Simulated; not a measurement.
# CdS (Greenockite, P6_3mc): free strain along b against strain, fitted and tested on a withheld row

The database entry behind the starting cell differs from later determinations by our own check (about 0.35 % long), so it need not match the best structure at ambient conditions.

System: CdS (Greenockite, P6_3mc), 2 S and 2 Cd in the cell. From the study “CdS (Greenockite, P6_3mc) under uniaxial strain along c”.

Method: DFT LDA, scalar-relativistic, plane waves, PAW; PAW set soft_1. Settings shared by all rows: cutoff 420 eV. The PAW files were made for PBE; the program adapts parts of them to the functional of the run, but their partial waves stay those of PBE, an approximation that was not tested in this session. Only the zone centre was solved, so an instability at another wavevector cannot show here.

Stress is positive in compression; energies are extrapolated to zero smearing, and E0 is that at rest; the edges not held and the atoms are relaxed in each cell.

Results; the value marked ? is withheld:

| strain (%) | free strain along b (%) |
| --- | --- |
| -4 | 1.366 |
| -3 | 1.016 |
| -2 | 0.674 |
| -1 | 0.335 |
| 0 | 0.000 |
| 1 | -0.333 |
| 2 | -0.659 |
| 3 | -0.979 |
| 4 | ? |

**Question.** Choose a law, fit it, and give the withheld free strain along b (strain = 4 %).

**Law.** A free edge answers a strain in proportion at first, so a cubic holds the ratio and its change. In symbols, y = c0 + c1 x + c2 x² + c3 x³, both in %, with free strain along b in %.

**Fit.** Least squares on 8 rows gives c0 = -0.0011472, c1 = -0.33318, c2 = 0.0022435 and c3 = 3.5354e-5.

```csv
strain (%),computed,fit,computed − fit
-4,1.366,1.3652,0.0008
-3,1.016,1.0176,-0.0016
-2,0.674,0.6739,0.0001
-1,0.335,0.3342,0.0008
0,0.000,-0.0011,0.0011
1,-0.333,-0.3320,-0.0010
2,-0.659,-0.6583,-0.0007
3,-0.979,-0.9795,0.0005
```

At zero strain the ratio is −c1 = 0.333, the Poisson ratio for this pair of directions.

**Prediction.** At strain = 4 % the law predicts -1.2957 %. The computed value is -1.291 %, 0.0047 above the prediction (0.4 % of it). The row lies beyond the fitted rows, so this is an extrapolation. The miss is 5.1 times the rms residual of the fit, 0.0009.

Measured cost of this study's runs, whether or not they are used above (LDA, CdS, 4 atoms, cutoff 420 eV), all on 8 threads of Arm Neoverse N1, shared host:

| run | k-mesh | runs | wall time |
| --- | --- | --- | --- |
| cell relaxation | 9×9×4 | 1 | 14 s |
| cell relaxation | 15×15×8 | 9 | 19 s to 1.7 min each |
| DFPT phonons | 15×15×8 | 9 | 6 to 10 min each |

[Logs are printed without paths, hosts, clocks, repeated set-up lines and the standing remarks that a program may print on its own settings, such as how far it seeks lower states.]

[Hosts, paths, dates, database ids (printed as entryN), source tags and the programs' standing remarks are cut or masked in the printed files.]
